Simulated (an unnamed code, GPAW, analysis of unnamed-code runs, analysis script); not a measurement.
# Where H_i puts its levels in Be3N2 (P6_3/mmc) (GPAW)

Aim: transition levels and formation energies of H_i in Be3N2 (P6_3/mmc), from a cell of 120 host atoms with 1 H put in.

Program: GPAW 26.7.0. Level of theory: GPAW plane-wave PAW DFT, PBEsol. Results are calculated unless marked as measured.

**1. The structure**

The cell holds 121 atoms: 72 Be, 48 N and 1 H. Its edges and angles: a = 9.829 Å, b = 9.829 Å, c = 9.710 Å, α = 90.0°, β = 90.0°, γ = 120.0°. It derives from Be3N2 (space group P6_3/mmc). Nearest the centre at fractional (0.500, 0.583, 0.539): H121 at 0.00 Å, N112 at 0.90 Å, Be94 at 0.90 Å, Be101 at 1.82 Å, Be42 at 1.82 Å, Be106 at 2.19 Å, N113 at 2.20 Å, N54 at 2.20 Å.

The host's dielectric constants go in as inputs: (4.54, 4.54, 5.47) for the electrons alone, (11.71, 11.71, 32.82) with the ions, computed on the host (DFPT, PBEsol (unnamed code)).

The cell's shortest repeat is 9.7 Å.

**2. GPAW: the charge states**

Each charge needs its own total energy at its own relaxed structure. GPAW starts from the structures that the unnamed code relaxed in the same cell. A uniform background keeps charged cells neutral.

Method: GPAW plane-wave PAW DFT, PBEsol. One state in full; the table below says how the others differ.

File run.py:

```python
import numpy as np
from ase.io import read, write
from ase.parallel import parprint, world
from gpaw import GPAW, PW
from gpaw import setup_paths
from ase.optimize import BFGS

setup_paths.insert(0, '.')
atoms = read('POSCAR')
calc = GPAW(mode=PW(550),
            xc='PBEsol',
            kpts=[[0.25, 0.25, 0.25]],
            charge=-1,
            occupations={'name': 'fermi-dirac', 'width': 0.001},
            nbands=201,
            convergence={'density': 1e-05, 'forces': 0.001},
            maxiter=150,
            symmetry='off',
            txt='gpaw.txt')
atoms.calc = calc
opt = BFGS(atoms, trajectory='relax.traj', logfile='-')
done = opt.run(fmax=0.02, steps=80)
parprint('Converged:', done)
energy = atoms.get_potential_energy()
forces = atoms.get_forces()
parprint(f'Energy: {energy:.6f} eV, largest force {np.linalg.norm(forces, axis=1).max():.4f} eV/A')
calc.write('gs.gpw')
write('final.xyz', atoms)
for s in range(calc.get_number_of_spins()):
    parprint('Levels (eV), spin', s, calc.get_eigenvalues(kpt=0, spin=s)[-16:].round(3))
field = calc.get_electrostatic_potential()
if world.rank == 0:
    np.save('potential.npy', field)
field = calc.get_pseudo_density()
if world.rank == 0:
    np.save('density.npy', field)
```

File POSCAR:

```
Be N  Be N  Be N  Be N  H 
 1.0000000000000000
     8.5118833649483978    4.9143381520636549    0.0000000000000000
    -8.5118833649483978    4.9143381520636549    0.0000000000000000
     0.0000000000000000    0.0000000000000000    9.7100566440778042
 Be  N   Be  N   Be  N   Be  N   H  
  18  12  18  12  18  12  18  12   1
Direct
  0.0003172694657112  0.3300193377226276  0.0781488693012010
  0.1640601967191204  0.1662750906600526  0.0781478633247379
[... 3 atom lines left out ...]
  0.3342836712099199  0.3643441186486197  0.5864392612685699
[... 35 atom lines left out ...]
  0.3346097950095536  0.5005753156062772  0.4131494000836332
[... 11 atom lines left out ...]
  0.3342268259985268  0.6709865070097663  0.4835841503691257
[... 39 atom lines left out ...]
  0.4711834359093890  0.6371453600772788  0.5864272310006503
  0.6634061263724154  0.5002131159698906  0.5741013087129380
[... 4 atom lines left out ...]
  0.5071741351338114  0.8334503976973172  0.4215903252689626
  0.6674849801860918  0.6731221049271141  0.4215963478802303
[... 4 atom lines left out ...]
  0.5012997315225247  0.5002063046705754  0.7742334920028278
[... 5 atom lines left out ...]
  0.5050016376651989  0.5001737070947914  0.4835972973311555
  0.6725310302463725  0.8384869549563102  0.5013429757243563
[... 4 atom lines left out ...]
  0.5039373048936876  0.6698960088362341  0.7558699291669018
[... 2 atom lines left out ...]
  0.3345736793746464  0.5005988429910100  0.6293793894979948
```

On the command line:

```sh
> gpaw-setup -f PBEsol Be H N
> OMP_NUM_THREADS=1 mpirun -n 4 gpaw python run.py > stdout
```

The log of the run:

```text
[shortened: banners, details of potentials and solvers, and blank lines are left out]
Input parameters:
  mode=PW(ecut=550.0),
  charge=-1,
  convergence={'density': 1e-05, 'forces': 0.001},
  kpts=KPoints(kpts=array([[0.25, 0.25, 0.25]])),
  maxiter=150,
  nbands=201,
  occupations=Occupations(name='fermi-dirac', width=0.001),
  symmetry=Symmetry(point_group=False, time_reversal=False),
  xc=XC(name='PBEsol')
            N   Bee    Bee    Bee N  Bee N
                    BeN  Bee N
            Be      N Be    Ne    Bee    Be
         Be    NBe    BeeBe  BeeBe   NBe     Be
             Be   BeBe   NBeBe   Bee      Be
Atoms  # Å, Bohr magnetons
|     | symbol |         x |        y |         z |    initial magnetic moments |
|   0 |     Be | -2.806386 | 1.623386 |  0.758830 | ( 0.0000,  0.0000,  0.0000) |
[...]
Unit cell  # Å
| periodic |         x |        y |        z |  lengths |     angles |
|      yes |  8.511883 | 4.914338 | 0.000000 | 9.828676 |  90.000000 |
|      yes | -8.511883 | 4.914338 | 0.000000 | 9.828676 |  90.000000 |
|      yes |  0.000000 | 0.000000 | 9.710057 | 9.710057 | 120.000000 |
Number of symmetries: 1
|   | kind |            matrix            |
| 0 |  E   |  1, 0, 0,  0, 1, 0,  0, 0, 1 |
BZ-sampling:
  Number of BZ points: 1
  Number of IBZ points: 1
K-points  # in reciprocal-cell coordinates
|   |                                coordinates |     weight |
| 0 | (  0.25000000,   0.25000000,   0.25000000) | 1.00000000 |
Plane wave coefficients: 23813
Cutoff: 550.0 eV
Spin-components: 1 (collinear spins)
Bands:           201
Projectors:      603
Spin-degeneracy: 2
[...]
|iter:   2| | -856.881682 | -1.46 | -0.68 |      |
|iter:   3| | -813.142965 | -0.24 | -0.72 |      |
|iter:   4| | -813.089823 | -1.70 | -1.29 |      |
[...]
|iter:  10| | -813.124026c| -6.93 | -4.26 |      |
|iter:  11| | -813.124025c| -7.29 | -4.55 |      |
|iter:  12| | -813.124025c| -7.88c| -5.05c|      |
|iter:  13| | -813.124025c| -8.04c| -5.36c|-3.30c|
Converged in 13 steps
[...]
Energy contributions relative to reference atoms: (reference = -99336.719345)
Energy contributions:
  Kinetic:         737.035556
  Coulomb:        -585.390625
  Zero:             -1.447891
  External:          0.000000
  Xc:             -963.321064
  Entropy:          -0.000000
[...]
Free energy:    -813.124025
  Extrapolated:   -813.124025
[...]
Fermi level: 8.954
[...]
| band index |      eig [eV] | occ [0-2] |
|          0 |        -9.151 |     2.000 |
[...]
Gap: 3.895 eV
[...]
Forces  # eV/Ang
|        x |        y |        z |
|  0.00063 |  0.00386 | -0.00559 |  # Be   0
[...]
SCF iterations
|iter     | |      energy | eigst |  dens |force |
[...]
Converged in 8 steps
[...]
Energy contributions relative to reference atoms: (reference = -99336.719345)
Energy contributions:
  Kinetic:         736.881884
  Coulomb:        -585.270348
  Zero:             -1.447862
  External:          0.000000
  Xc:             -963.288336
  Entropy:          -0.000000
[...]
Free energy:    -813.124661
  Extrapolated:   -813.124661
[...]
Fermi level: 8.954
[...]
| band index |      eig [eV] | occ [0-2] |
|          0 |        -9.152 |     2.000 |
[...]
Gap: 3.886 eV
[...]
Forces  # eV/Ang
|        x |        y |        z |
|  0.00015 |  0.00189 | -0.00137 |  # Be   0
[key lines of the parts left out:]
dipole moment: (-137.581276, -83.486459, 129.836589)  # |e|*Ang
```

Run time: 4.3 min. Hardware: 4 MPI ranks of Arm Neoverse V1, shared host; peak memory 2.4 GiB; 17 min of CPU time.

The runs, on 4 MPI ranks of Arm Neoverse V1, shared host:

| charge | moment held (μB) | k-points | occupations | outcome | force calls | largest force component (eV/Å) | time |
| --- | --- | --- | --- | --- | --- | --- | --- |
| −1 | no spin | one point at (¼, ¼, ¼) | 0.001 eV wide | converged | 3 | 0.011 | 4.3 min |
| 0 | 1 | one point at (¼, ¼, ¼) | 0.001 eV wide | converged | 3 | 0.012 | 8.6 min |
| +1 | no spin | one point at (¼, ¼, ¼) | 0.001 eV wide | converged | 6 | 0.015 | 7.4 min |

**3. Corrections and levels**

A charged cell interacts with its periodic copies and the background. The energy of a point charge, screened by the host's static dielectric constant, removes the leading part. The potential at far atoms (Gaussian weight of 0.7 Å), less the host's and less the model's, gives a shift, which enters times the charge.

The host is the defect-free supercell at the same k-points; band edges come from the unit cell, dense mesh. Chemical potentials: Be (hcp), H (H2 molecule) and N (N2 molecule), in the same program.

GPAW, by state, in eV:

| charge | moment (μB) | energy over the host, electrons at the valence top | point-charge term | shift at far sites | its spread | correction |
| --- | --- | --- | --- | --- | --- | --- |
| −1 | 0 | 1.034 | 0.124 | 0.032 | 0.082 | 0.092 |
| 0 | 1 | -0.157 | 0.000 | 0.007 | 0.041 | 0.000 |
| +1 | 0 | -3.514 | 0.124 | -0.033 | 0.031 | 0.091 |

Potentials at atomic sites for charge −1, some of the atoms:

| atom | distance from the model charge, at the starting site (Å) | potential less the host's (eV) | point-charge model (eV) |
| --- | --- | --- | --- |
| Be94 | 0.848 | 0.280 | 0.713 |
| N118 | 2.262 | 0.057 | 0.253 |
| N114 | 2.982 | -0.001 | 0.007 |
| Be36 | 3.543 | 0.158 | -0.027 |
| Be17 | 3.730 | -0.109 | -0.006 |
| Be14 | 3.986 | 0.001 | -0.010 |
| Be98 | 4.309 | -0.219 | 0.021 |
| Be34 | 4.570 | -0.126 | -0.055 |
| Be92 | 4.702 | -0.013 | 0.058 |
| N28 | 4.976 | 0.066 | -0.057 |
| Be61 | 5.104 | -0.021 | 0.003 |
| N20 | 5.310 | -0.070 | -0.020 |
| Be67 | 5.509 | 0.100 | -0.053 |
| N86 | 5.841 | -0.017 | -0.064 |
| Be31 | 6.194 | 0.054 | -0.060 |

Levels between the charges obtained, the lowest state of each, in eV from the valence top:

| level | corrected | uncorrected |
| --- | --- | --- |
| (+1/0) | 3.267 | 3.357 |
| (0/−1) | 1.283 | 1.191 |

Limit set by the element alone; other compounds of these elements are not counted. Chemical potentials from the elements' reference states: Be 0.00 eV, N -2.78 eV, H 0.00 eV. Formation energy by charge state (Be-rich; gap 3.24 eV):

| charge | at valence top (eV) | at conduction bottom (eV) | correction included (eV) |
| --- | --- | --- | --- |
| +1 | -0.06 | 3.18 | 0.09 |
| 0 | 3.21 | 3.21 | 0.00 |
| −1 | 4.49 | 1.25 | 0.09 |

```csv
Fermi level (eV),lowest formation energy (eV)
0.00,-0.06
0.29,0.23
0.59,0.53
0.88,0.82
1.18,1.12
1.47,1.41
1.77,1.71
2.06,2.00
2.36,2.13
2.65,1.84
2.94,1.54
3.24,1.25
```

Limit set by the element alone; other compounds of these elements are not counted. Chemical potentials from the elements' reference states: N 0.00 eV, Be -1.86 eV, H 0.00 eV. Formation energy by charge state (N-rich; gap 3.24 eV):

| charge | at valence top (eV) | at conduction bottom (eV) | correction included (eV) |
| --- | --- | --- | --- |
| +1 | -0.06 | 3.18 | 0.09 |
| 0 | 3.21 | 3.21 | 0.00 |
| −1 | 4.49 | 1.25 | 0.09 |

(Fermi level (eV), lowest formation energy (eV)): (0.00, -0.06), (0.29, 0.23), (0.59, 0.53), (0.88, 0.82), (1.18, 1.12), (1.47, 1.41), (1.77, 1.71), (2.06, 2.00), (2.36, 2.13), (2.65, 1.84), (2.94, 1.54), (3.24, 1.25)

**4. Summary of results**

| Item | Value |
| --- | --- |
| gap of the host | 3.24 eV |
| level (plus 1/minus 1) | 2.27 eV above the valence top |
| formation energy at charge plus 1, Fermi level at the valence top, the exchanged atoms from their elements | -0.06 eV |

With GPAW, H_i has (+1/−1) at 2.27 eV above the valence top, in a gap of 3.24 eV (charges −1 to +1 were run). The largest correction, 0.092 eV at charge −1, is 0.124 eV from the point charge and -0.032 eV from the shift. Of the steps between neighbouring charges, (+1/0) (3.27 eV) lies outside the gap. Where such a step puts a carrier into a host band, it costs more at these k-points than at the band edge (no band-filling term is applied), and its value means little; where the carrier stays bound, the too small gap or a large relaxation puts the step outside. The step into charge 0 lies higher than the step out of it, so by these energies that charge is never the lowest (negative-U order). The largest move off an ideal site is 1.0 Å at charge +1 and 1.7 Å at 0; each charge was relaxed from one start, so a lower structure may have been missed. The added atom ends up to 1.7 Å from its starting site, where the model charge stands; other sites weren't tried, so a charge may sit in a place that isn't its lowest. Under Be-rich conditions the lowest formation energy of the charges run is negative for Fermi levels from 0.00 to 0.06 eV. Under N-rich conditions the lowest formation energy of the charges run is negative for Fermi levels from 0.00 to 0.06 eV. The foreign element is taken from its own standard phase; compounds that it forms with the host's elements would lower its chemical potential, for oxides and fluorides by several eV, and raise these energies as much, so the negative values may come from the reference alone. The elemental reference is the H2 molecule, taken at 0 K, with no correction of the binding and no zero-point energy. What this leaves open: one k-point off the zone centre stands for the whole zone; PBEsol makes the gap too small and tends to spread out bound carriers.

[Logs are printed without paths, hosts, clocks, repeated set-up lines and the standing remarks that a program may print on its own settings, such as how far it seeks lower states.]

[Hosts, paths, dates, database ids (printed as entryN), source tags and the programs' standing remarks are cut or masked in the printed files.]

[Where a table of states has a column of steps, it counts the stored structures, which are thinned; the runs took as many ionic steps or more.]

[For some hosts the program warned that the k-mesh of the response run may be too coarse for force constants and the static dielectric constant; such warnings are not shown here.]
